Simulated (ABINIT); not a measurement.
# Excitons of CdS (Greenockite): kernels and approximations

Aim: the absorption spectrum of CdS (Greenockite) with electron-hole interaction, and what each part of the kernel does.

Method: PBE and many-body steps on it, plane waves, in ABINIT 10.8.3.

## (1) The structure

It takes space group P6_3mc (No. 186, hexagonal). Conventional cell: a = 4.137 Å, b = 4.137 Å, c = 6.714 Å, α = 90.00°, β = 90.00°, γ = 120.00°. Nearest to Cd lie 4 S at 2.52 to 2.53 Å. S has 4 Cd at 2.52 to 2.53 Å nearest. Farther neighbours and most contacts between anions are not listed.

The cell and positions come from the Crystallography Open Database and are kept as given unless a step says otherwise.

## (2) Empty states on the mesh, 3×3×2 mesh, 275 bands

This step: ABINIT 10.8.3; DFT, PBE, plane waves, norm-conserving pseudopotentials.

The sums over transitions need many empty states on a uniform mesh; this step solves for them.

Input file run.abi:

```
acell 3*1.0 Angstrom
rprim 
  4.137000000025 -0.000000000006 0.000000000000
  -2.068500000008 3.582747095481 0.000000000000
  0.000000000000 0.000000000000 6.714400000000
ntypat 2
znucl 48 16
natom 4
typat 1 1 2 2
xred 
  0.666666666667 0.333333333333 0.000000000000
  0.333333333333 0.666666666667 0.500000000000
  0.666666666667 0.333333333333 0.375000000000
  0.333333333333 0.666666666667 0.875000000000
pp_dirpath "pseudos"
pseudos "Cd.upf, S.upf"
ecut 47
ngkpt 3 3 2
nshiftk 1
shiftk 0 0 0
kptopt 1
chksymbreak 0
iscf -2
irdden 1
istwfk *1
nband 275
nbdbuf 24
tolwfr 1e-09
nstep 60
prtvol 0
indata_prefix "in"
outdata_prefix "out"
tmpdata_prefix "tmp"
```

Command:

```bash
> OMP_NUM_THREADS=1 mpirun -n 4 abinit run.abi > log
```

Numbers of over 12 decimals in the logs are rounded to 6 here.

The log of the run:

```text
.Version 10.8.3 of ABINIT. v10.8.2 released Aug 2026.

 Symmetries : space group P6_3 m c (#186); Bravais hP (primitive hexag.)
[... echo of the input left out ...]
== DATASET  1 ==================================================================
-   mpi_nproc: 4, omp_nthreads: 1 (-1 if OMP is not activated)

--- !DatasetInfo
iteration_state: {dtset: 1, }
dimensions: {natom: 4, nkpt: 6, mband: 275, nsppol: 1, nspinor: 1, nspden: 1, mpw: 10374, }
cutoff_energies: {ecut:  47.0, pawecutdg:  -1.0, }
[...]
3.55789    3.58176    3.59887    3.60407    3.62872    3.62872    3.63640    3.63640
   3.65130    3.66402    3.66782    3.66783    3.69214    3.69225    3.71547    3.71615
   3.73077    3.75992    3.77070
 prteigrs : prtvol=0 or 1, do not print more k-points.

== END DATASET(S) ==============================================================
================================================================================

 -outvars: echo values of variables after computation  --------
            nband         275
             nkpt           6
          spgroup         186
 [... the other variables as echoed above ...]

 Calculation completed.
```

Wall time 6.4 min (4 MPI ranks of Arm Neoverse V1, shared host); peak memory 0.61 GiB.

Numbers from this step:

```yaml
gap: 1.198 eV
k_of_the_valence_top: 0, 0, 0
k_of_the_conduction_bottom: 0, 0, 0
least_direct_gap: 1.198 eV
k_points_computed: 6
lowest_point_of_the_top_converged_band_above_the_valence_top: 91.1796 eV
```

On this mesh the gap is 1.198 eV.

The density comes from a self-consistent run that is not shown.

## (3) Screening, 3×3×2 mesh, 251 bands, screening to 163.3 eV

The RPA dielectric matrix is built and inverted for each q.

This step: RPA screening on PBE, plane waves, norm-conserving pseudopotentials.

run.abi, as its differences from that of step 2:

```diff
@@ -22,10 +22,11 @@
 chksymbreak 0
-iscf -2
-irdden 1
 istwfk *1
-nband 275
-nbdbuf 24
-tolwfr 1e-09
-nstep 60
-prtvol 0
+occopt 1
+irdwfk 1
+optdriver 3
+nband 251
+ecuteps 6
+inclvkb 2
+awtr 1
+symchi 1
 indata_prefix "in"
```

The log of the run:

```text
.Version 10.8.3 of ABINIT. v10.8.2 released Aug 2026.

 Symmetries : space group P6_3 m c (#186); Bravais hP (primitive hexag.)
[... echo of the input left out ...]
== DATASET  1 ==================================================================
-   mpi_nproc: 4, omp_nthreads: 1 (-1 if OMP is not activated)

--- !DatasetInfo
iteration_state: {dtset: 1, }
dimensions: {natom: 4, nkpt: 6, mband: 251, nsppol: 1, nspinor: 1, nspden: 1, mpw: 10374, }
cutoff_energies: {ecut:  47.0, pawecutdg:  -1.0, }
[...]
--------------------------------------------------------------------------------
[... chi0 elements left out ...]
 For q-point:  0.000010 0.000020 0.000030
  dielectric constant =  13.5833
  dielectric constant without local fields =  14.3862

  Average fulfillment of the sum rule on Im[epsilon] for q-point    1 :     72.59  [%]
[... wings left out ...]
  q-point number  2        q = ( 0.333333, 0.000000, 0.000000) [r.l.u.]
--------------------------------------------------------------------------------
[... chi0 elements left out ...]
  Average fulfillment of the sum rule on Im[epsilon] for q-point    2 :     76.38  [%]

 [... 4 further q-points ...]
```

Elapsed: 2.6 min, on 4 MPI ranks; peak memory 2.3 GiB.

This step gave:

```
ε∞ with local fields, on this mesh, along the program's q direction : 13.58
the same without local fields                                       : 14.39
plasma frequency                                                    : 26.84 eV
plane waves in the screening matrix                                 : 463
```

Local fields lower ε∞ by 6 %. On a Γ-centred mesh this coarse the value itself is usually too large, while a short band sum pulls it down.

## (4) Self-energy, 3×3×2 mesh, 251 bands, screening to 163.3 eV

The self-energy is evaluated for the states that the input lists, and the levels follow from it, in one-shot runs by the linearised quasiparticle equation.

This step: G0W0 on PBE, plane waves, norm-conserving pseudopotentials.

run.abi, as its differences from that of step 3:

```diff
@@ -25,8 +25,15 @@
 irdwfk 1
-optdriver 3
+optdriver 4
 nband 251
+gwcalctyp 0
+ecutsigx 47
+symsigma 1
+nkptgw 1
+kptgw 
+  0.0000000000 0.0000000000 0.0000000000
+bdgw 
+  25 28
 ecuteps 6
-inclvkb 2
-awtr 1
-symchi 1
+irdscr 1
+ppmodel 1
 indata_prefix "in"
```

The log of the run:

```text
.Version 10.8.3 of ABINIT. v10.8.2 released Aug 2026.

 Symmetries : space group P6_3 m c (#186); Bravais hP (primitive hexag.)
[... echo of the input left out ...]
== DATASET  1 ==================================================================
-   mpi_nproc: 4, omp_nthreads: 1 (-1 if OMP is not activated)

--- !DatasetInfo
iteration_state: {dtset: 1, }
dimensions: {natom: 4, nkpt: 6, mband: 251, nsppol: 1, nspinor: 1, nspden: 1, mpw: 10374, }
cutoff_energies: {ecut:  47.0, pawecutdg:  -1.0, }
[...]
26   4.369 -15.331 -18.293   2.140   0.779  -0.284 -15.971  -0.639   3.730
       27   5.567 -10.684  -6.575  -3.824   0.813  -0.231 -10.452   0.231   5.799
       28   7.145 -11.042  -6.562  -4.061   0.814  -0.228 -10.701   0.341   7.485

== END DATASET(S) ==============================================================
================================================================================

 -outvars: echo values of variables after computation  --------
           etotal      0.0000000000E+00
            nband         251
             nkpt           6
          spgroup         186
 [... the other variables as echoed above ...]

 Calculation completed.
```

Elapsed: 20 s, on 4 MPI ranks; peak memory 1.9 GiB; 80 s of CPU time.

This step gave:

| Property | Result |
| --- | --- |
| G0W0 gap on the points computed | 2.069 eV |
| starting gap on the mesh | 1.198 eV |
| k of the valence top | 0, 0, 0 |
| k of the conduction bottom | 0, 0, 0 |
| least direct G0W0 gap on the computed points | 2.069 eV |

The gap on the mesh goes from 1.20 eV to 2.07 eV, a correction of +0.87 eV.

The gap opens by 0.871 eV; the next steps shift the empty bands rigidly by 0.871 eV.

## (5) Excitons

Optical absorption needs the electron-hole interaction, solved here in a basis of vertical transitions on the mesh.

This step: Bethe-Salpeter equation on PBE with a scissors shift, plane waves, norm-conserving pseudopotentials.

run.abi, as its differences from that of step 4:

```diff
@@ -25,15 +25,17 @@
 irdwfk 1
-optdriver 4
-nband 251
-gwcalctyp 0
-ecutsigx 47
-symsigma 1
-nkptgw 1
-kptgw 
-  0.0000000000 0.0000000000 0.0000000000
-bdgw 
-  25 28
-ecuteps 6
+optdriver 99
+bs_calctype 1
+mbpt_sciss 0.871 eV
+bs_loband 22
+nband 28
+bs_exchange_term 1
+bs_coulomb_term 11
+bs_coupling 0
+bs_algorithm 1
+bs_freq_mesh 0 5 0.05 eV
+zcut 0.1 eV
+ecuteps 3
+ecutwfn 23.5
+inclvkb 2
 irdscr 1
-ppmodel 1
 indata_prefix "in"
```

The log of the run:

```text
.Version 10.8.3 of ABINIT. v10.8.2 released Aug 2026.

 Symmetries : space group P6_3 m c (#186); Bravais hP (primitive hexag.)
[... echo of the input left out ...]
== DATASET  1 ==================================================================
-   mpi_nproc: 4, omp_nthreads: 1 (-1 if OMP is not activated)

--- !DatasetInfo
iteration_state: {dtset: 1, }
dimensions: {natom: 4, nkpt: 6, mband: 28, nsppol: 1, nspinor: 1, nspden: 1, mpw: 3693, }
cutoff_energies: {ecut:  23.5, pawecutdg:  -1.0, }
electrons: {nelect:   5.20000000E+01, charge:   0.00000000E+00, occopt:   1.00000000E+00, tsmear:   1.00000000E-02, }

 Exciton: Calculation of dielectric properties by solving the Bethe-Salpeter equation
 in frequency domain and reciprocal space on a transitions basis set.
 Based on a program developed by L. Reining, V. Olevano, F. Sottile,
 S. Albrecht, and G. Onida. Incorporated in ABINIT by M. Giantomassi.

.Using double precision arithmetic ; gwpc =  8

[... cell and pseudopotentials left out ...]
--------------------------------------------------------------------------------

 ==== K-mesh for the wavefunctions ====
 Number of points in the irreducible wedge :     6
[... list of points left out ...]
 Together with 12 symmetry operations and time-reversal symmetry
 yields    18 points in the full Brillouin Zone.

 ==== Q-mesh for the screening function ====
 Number of points in the irreducible wedge :     6
[... list of points left out ...]
 Together with 12 symmetry operations and time-reversal symmetry
 yields    18 points in the full Brillouin Zone.

 vcoul_init : cutoff-mode = AUXILIARY_FUNCTION
 q-points for optical limit:   1
     1)      0.000010    0.000020    0.000030
 setmesh: FFT mesh size selected  =    20x   20x   40
          total number of points  =        16000

 ==== Fundamental parameters for the solution of the Bethe-Salpeter equation: ====
 Algorithm: Direct diagonalization.
 Dimension of the v, W matrices,  npweps  = 147
 Cutoff for the wavefunctions,    npwwfn  = 3693
 Number of k-points in the IBZ,   nkibz   = 6
 Highest empty band included,     nband   = 28
 === Spin UP ===
 Number of resonant transitions          180
 Lowest occupied state                   22
 Highest occupied state                  26
 Lowest unoccupied state                 27
 Highest unoccupied state                28
 Minimum frequency [eV]           Emin    =   0.00
 Maximum frequency [eV]           Emax    =   5.00
 Frequency step [eV]              dE      =   0.05
 Lorentzian broadening [eV]       eta     =   0.10
 RPA L0 with KS energies and KS wavefunctions
 Scissors operator energy [eV] =          0.87
 Local fields effects (v term) included
 Excitonic effects (W term) included
 Full W_GG' included
 W is read from an external SCR file
 Resonant-only calculation (Hermitian case)

 Calculating epsilon_Macro(q-->0,w), along the following directions:
 q = (  1.077544  0.000000  0.000000) [r.l.u.]
 q = (  0.000000  1.077544  0.000000) [r.l.u.]
 q = (  0.000000  0.000000  2.019418) [r.l.u.]
 q = (  1.244241 -0.622121  0.000000) [r.l.u.]
 q = ( -0.000000  1.077544  0.000000) [r.l.u.]
 q = (  0.000000  0.000000  2.019418) [r.l.u.]
 Number of electrons calculated from density =   51.9608; Expected =   52.0000
 average of density, n =  0.077370
 r_s =    1.4558
 omega_plasma =   26.8313 [eV]

. Writing resonant excitonic Hamiltonian on file out_BSR; file size=   0.00 [Gb].
 Direct diagonalization of the resonant excitonic Hamiltonian, Matrix size= 180
. Using LAPACK sequential version.
 Excitonic eigenvalues in eV up to n=   32
   1.85031   1.85036   1.90784   2.61804   2.61806   3.38361   3.38371   3.53120
   3.80031   3.80173   3.89503   3.89651   3.93030   3.93180   3.93234   3.93403
   4.24389   4.24407   4.54637   4.54746   4.58934   4.67603   4.69175   4.69182
   4.76335   4.92351   4.92394   4.93493   4.93533   5.01022   5.05725   5.06696

 First excitonic eigenvalue=    1.85 [eV]
 Last  excitonic eigenvalue=    9.54 [eV]

 GW  direct gap       2.07  0.00 [eV]
 EXC direct gap       1.85  0.00 [eV]
 EXC binding energy   0.22  0.00 [eV]

 Excitonic eigenvalues up to the GW energy gap [eV]
  1 (  1.85  0.00)
  2 (  1.85  0.00)
  3 (  1.91  0.00)

 Macroscopic dielectric function:
 omega [eV] <KS_RPA_nlf>  <GW_RPA_nlf>  <BSE>
   0.0000  12.0473   0.0000   8.2891   0.0000   9.6005   0.0000
   0.0500  12.0605   0.0542   8.2919   0.0114   9.6049   0.0179
   0.1000  12.1002   0.1094   8.3004   0.0229   9.6183   0.0360
   0.1500  12.1673   0.1668   8.3147   0.0345   9.6406   0.0544
   0.2000  12.2630   0.2276   8.3347   0.0464   9.6722   0.0732
   0.2500  12.3891   0.2931   8.3607   0.0585   9.7131   0.0927
   0.3000  12.5484   0.3652   8.3928   0.0711   9.7639   0.1129
   0.3500  12.7441   0.4458   8.4312   0.0841   9.8249   0.1341
   0.4000  12.9808   0.5375   8.4762   0.0977   9.8966   0.1565
   0.4500  13.2641   0.6437   8.5281   0.1120   9.9797   0.1804

 Writing KS-RPA macroscopic dielectric function without local fields to file: out_RPA_NLF_MDF
 Writing GW-RPA macroscopic dielectric function without local fields to file: out_GW_NLF_MDF
 Writing EXC Macroscopic dielectric function to file: out_EXC_MDF

== END DATASET(S) ==============================================================
================================================================================

 -outvars: echo values of variables after computation  --------
           etotal      0.0000000000E+00
            nband          28
             nkpt           6
          spgroup         186
 [... the other variables as echoed above ...]

 Calculation completed.
```

Run time: 5.2 s. Hardware: 4 MPI ranks; peak memory 0.48 GiB; 20 s of CPU time.

This step gave:

| Quantity | Value |
| --- | --- |
| direct gap of the transition levels | 2.069 eV |
| transitions in the window | 180 |
| first strong exciton (over a fiftieth of the strongest listed) | 1.850 eV |
| lowest state | 1.850 eV |
| binding of the lowest state below the direct gap | 0.2187 eV |
| Coulomb term of one mesh cell | 0.2479 eV |

The binding is 0.88 times the screened Coulomb term of one mesh cell (0.25 eV), so it is not shown settled.

The lowest state lies at 1.850 eV, 0.219 eV under the direct gap.

Lines within 3 meV are set at the lowest of them, and the highest group, which the list may cut short, is left out. Exciton lines, with heights relative to the strongest:

| position (eV) | lines merged | oscillator strength, relative |
| --- | --- | --- |
| 1.850 | 2 | 100 |
| 1.908 | 1 | 47 |
| 2.618 | 2 | 0.0 |
| 3.384 | 2 | 0.0 |
| 3.531 | 1 | 0.0 |
| 3.800 | 2 | 41 |
| 3.895 | 2 | 0.0 |

The ε₂ has structure finer than the step of the table below, so its rows give means over 0.2 eV, whole bins alone (the curve runs from 0 to 5 eV). Peaks (eV: height): BSE 1.85: 50.2, 3.80: 15.9, 4.55: 11.9; no electron-hole interaction 2.10: 44.1, 4.10: 9.72, 4.85: 10.0; Kohn-Sham, no shift 1.20: 44.2, 3.25: 9.84, 4.00: 9.89, 4.80: 17.3.

Mean over the three Cartesian directions of q; broadening 0.1 eV; transition window only. Limits: finite bands, cutoff and mesh; no spin-orbit coupling; coarse k mesh; exciton not shown settled in the k mesh. Table of ε₂ by photon energy; means over each step:

| photon energy (eV) | BSE | no electron-hole interaction | Kohn-Sham, no shift |
| --- | --- | --- | --- |
| 0.2 | 0.0737 | 0.0466 | 0.231 |
| 0.4 | 0.158 | 0.0983 | 0.548 |
| 0.6 | 0.266 | 0.161 | 1.14 |
| 0.8 | 0.424 | 0.247 | 2.69 |
| 1.0 | 0.688 | 0.375 | 10.0 |
| 1.2 | 1.21 | 0.589 | 35.7 |
| 1.4 | 2.51 | 1.01 | 13.2 |
| 1.6 | 7.67 | 2.03 | 3.28 |
| 1.8 | 35.6 | 5.86 | 1.45 |
| 2.0 | 23.9 | 28.3 | 0.866 |
| 2.2 | 5.14 | 23.8 | 0.633 |
| 2.4 | 2.06 | 4.97 | 0.558 |
| 2.6 | 1.17 | 1.90 | 0.604 |
| 2.8 | 0.844 | 1.05 | 0.859 |
| 3.0 | 0.751 | 0.723 | 2.00 |
| 3.2 | 0.851 | 0.597 | 7.38 |
| 3.4 | 1.35 | 0.595 | 5.37 |
| 3.6 | 4.02 | 0.750 | 4.92 |
| 3.8 | 12.4 | 1.38 | 3.87 |
| 4.0 | 4.64 | 5.20 | 8.14 |
| 4.2 | 3.44 | 6.81 | 5.44 |
| 4.4 | 5.56 | 5.39 | 3.71 |
| 4.6 | 9.82 | 3.43 | 4.61 |
| 4.8 | 6.85 | 7.39 | 14.2 |

## (6) Model screening

run.abi, as its differences from that of step 5:

```diff
@@ -28,6 +28,6 @@
 mbpt_sciss 0.871 eV
-bs_loband 22
-nband 28
+bs_loband 25
+nband 27
 bs_exchange_term 1
-bs_coulomb_term 11
+bs_coulomb_term 21
 bs_coupling 0
@@ -39,3 +39,4 @@
 inclvkb 2
-irdscr 1
+mdf_epsinf 13.58
+irdden 1
 indata_prefix "in"
```

The log of the run:

```text
.Version 10.8.3 of ABINIT. v10.8.2 released Aug 2026.

 Symmetries : space group P6_3 m c (#186); Bravais hP (primitive hexag.)
[... echo of the input left out ...]
== DATASET  1 ==================================================================
-   mpi_nproc: 4, omp_nthreads: 1 (-1 if OMP is not activated)

--- !DatasetInfo
iteration_state: {dtset: 1, }
dimensions: {natom: 4, nkpt: 6, mband: 27, nsppol: 1, nspinor: 1, nspden: 1, mpw: 3693, }
cutoff_energies: {ecut:  23.5, pawecutdg:  -1.0, }
electrons: {nelect:   5.20000000E+01, charge:   0.00000000E+00, occopt:   1.00000000E+00, tsmear:   1.00000000E-02, }

 Exciton: Calculation of dielectric properties by solving the Bethe-Salpeter equation
 in frequency domain and reciprocal space on a transitions basis set.
 Based on a program developed by L. Reining, V. Olevano, F. Sottile,
 S. Albrecht, and G. Onida. Incorporated in ABINIT by M. Giantomassi.

.Using double precision arithmetic ; gwpc =  8

[... cell and pseudopotentials left out ...]
--------------------------------------------------------------------------------

 ==== K-mesh for the wavefunctions ====
 Number of points in the irreducible wedge :     6
[... list of points left out ...]
 Together with 12 symmetry operations and time-reversal symmetry
 yields    18 points in the full Brillouin Zone.

 ==== Q-mesh for the screening function ====
 Number of points in the irreducible wedge :     6
[... list of points left out ...]
 Together with 12 symmetry operations and time-reversal symmetry
 yields    18 points in the full Brillouin Zone.

 vcoul_init : cutoff-mode = AUXILIARY_FUNCTION
 q-points for optical limit:   1
     1)      0.000010    0.000020    0.000030
 setmesh: FFT mesh size selected  =    20x   20x   40
[...]
q = (  0.000000  0.000000  2.019418) [r.l.u.]
 Number of electrons calculated from density =   51.9608; Expected =   52.0000
 average of density, n =  0.077370
 r_s =    1.4558
 omega_plasma =   26.8313 [eV]

. Writing resonant excitonic Hamiltonian on file out_BSR; file size=   0.00 [Gb].
 Direct diagonalization of the resonant excitonic Hamiltonian, Matrix size= 36
. Using LAPACK sequential version.
 Excitonic eigenvalues in eV up to n=   32
   1.86227   1.86257   3.89508   3.89709   4.61062   4.61101   4.62216   4.65206
   4.66102   4.66126   4.87648   4.92579   4.92652   4.92900   4.92974   4.95769
   5.45835   5.45857   5.46194   5.46217   5.46617   5.46705   5.49559   5.49570
   5.49631   5.49641   5.49667   5.49681   6.16714   6.17474   6.19213   6.25279

 First excitonic eigenvalue=    1.86 [eV]
 Last  excitonic eigenvalue=    7.17 [eV]

 GW  direct gap       2.07  0.00 [eV]
 EXC direct gap       1.86  0.00 [eV]
 EXC binding energy   0.21  0.00 [eV]

 Excitonic eigenvalues up to the GW energy gap [eV]
  1 (  1.86  0.00)
  2 (  1.86  0.00)

 Macroscopic dielectric function:
 omega [eV] <KS_RPA_nlf>  <GW_RPA_nlf>  <BSE>
   0.0000   7.5032   0.0000   5.1119   0.0000   5.5656   0.0000
   0.0500   7.5121   0.0368   5.1137   0.0075   5.5682   0.0104
   0.1000   7.5391   0.0743   5.1193   0.0150   5.5759   0.0209
[...]
0.4000   8.1391   0.3681   5.2343   0.0641   5.7374   0.0909
   0.4500   8.3330   0.4420   5.2683   0.0735   5.7857   0.1049

 Writing KS-RPA macroscopic dielectric function without local fields to file: out_RPA_NLF_MDF
 Writing GW-RPA macroscopic dielectric function without local fields to file: out_GW_NLF_MDF
 Writing EXC Macroscopic dielectric function to file: out_EXC_MDF

== END DATASET(S) ==============================================================
================================================================================

 -outvars: echo values of variables after computation  --------
           etotal      0.0000000000E+00
            nband          27
             nkpt           6
          spgroup         186
 [... the other variables as echoed above ...]

 Calculation completed.
```

Wall time 4.5 s (4 MPI ranks); peak memory 0.48 GiB.

This step gave:

```
direct gap of the transition levels                            : 2.069 eV
transitions in the window                                      : 36
first strong exciton (over a fiftieth of the strongest listed) : 1.862 eV
lowest state                                                   : 1.862 eV
binding of the lowest state below the direct gap               : 0.2067 eV
Coulomb term of one mesh cell                                  : 0.2479 eV
```

The binding is 0.83 times the screened Coulomb term of one mesh cell (0.25 eV), so it is not shown settled.

The lowest state lies at 1.862 eV, 0.207 eV under the direct gap.

[end of part 1 of 3]

[Paths, hosts, dates, memory and timing lines, banners, echoed tables and standing remarks are left out of the program output.]

[Logs are printed without paths, hosts, clocks, repeated set-up lines and the standing remarks that a program may print on its own settings, such as how far it seeks lower states.]

[Runs of the session that timed out or met a known fault of the program may be left out.]

[Hosts, paths, dates, database ids (printed as entryN), source tags and the programs' standing remarks are cut or masked in the printed files.]

[G0W0 gaps are taken among the corrected bands and points alone; a level outside them can change the order at an edge.]

[Where the unnamed code stands beside ABINIT at settings called matched, ABINIT's density can come from a denser mesh and the files from another edition; pairs whose starting gaps differed by over 0.03 eV were left out, so agreement reads better than it is.]
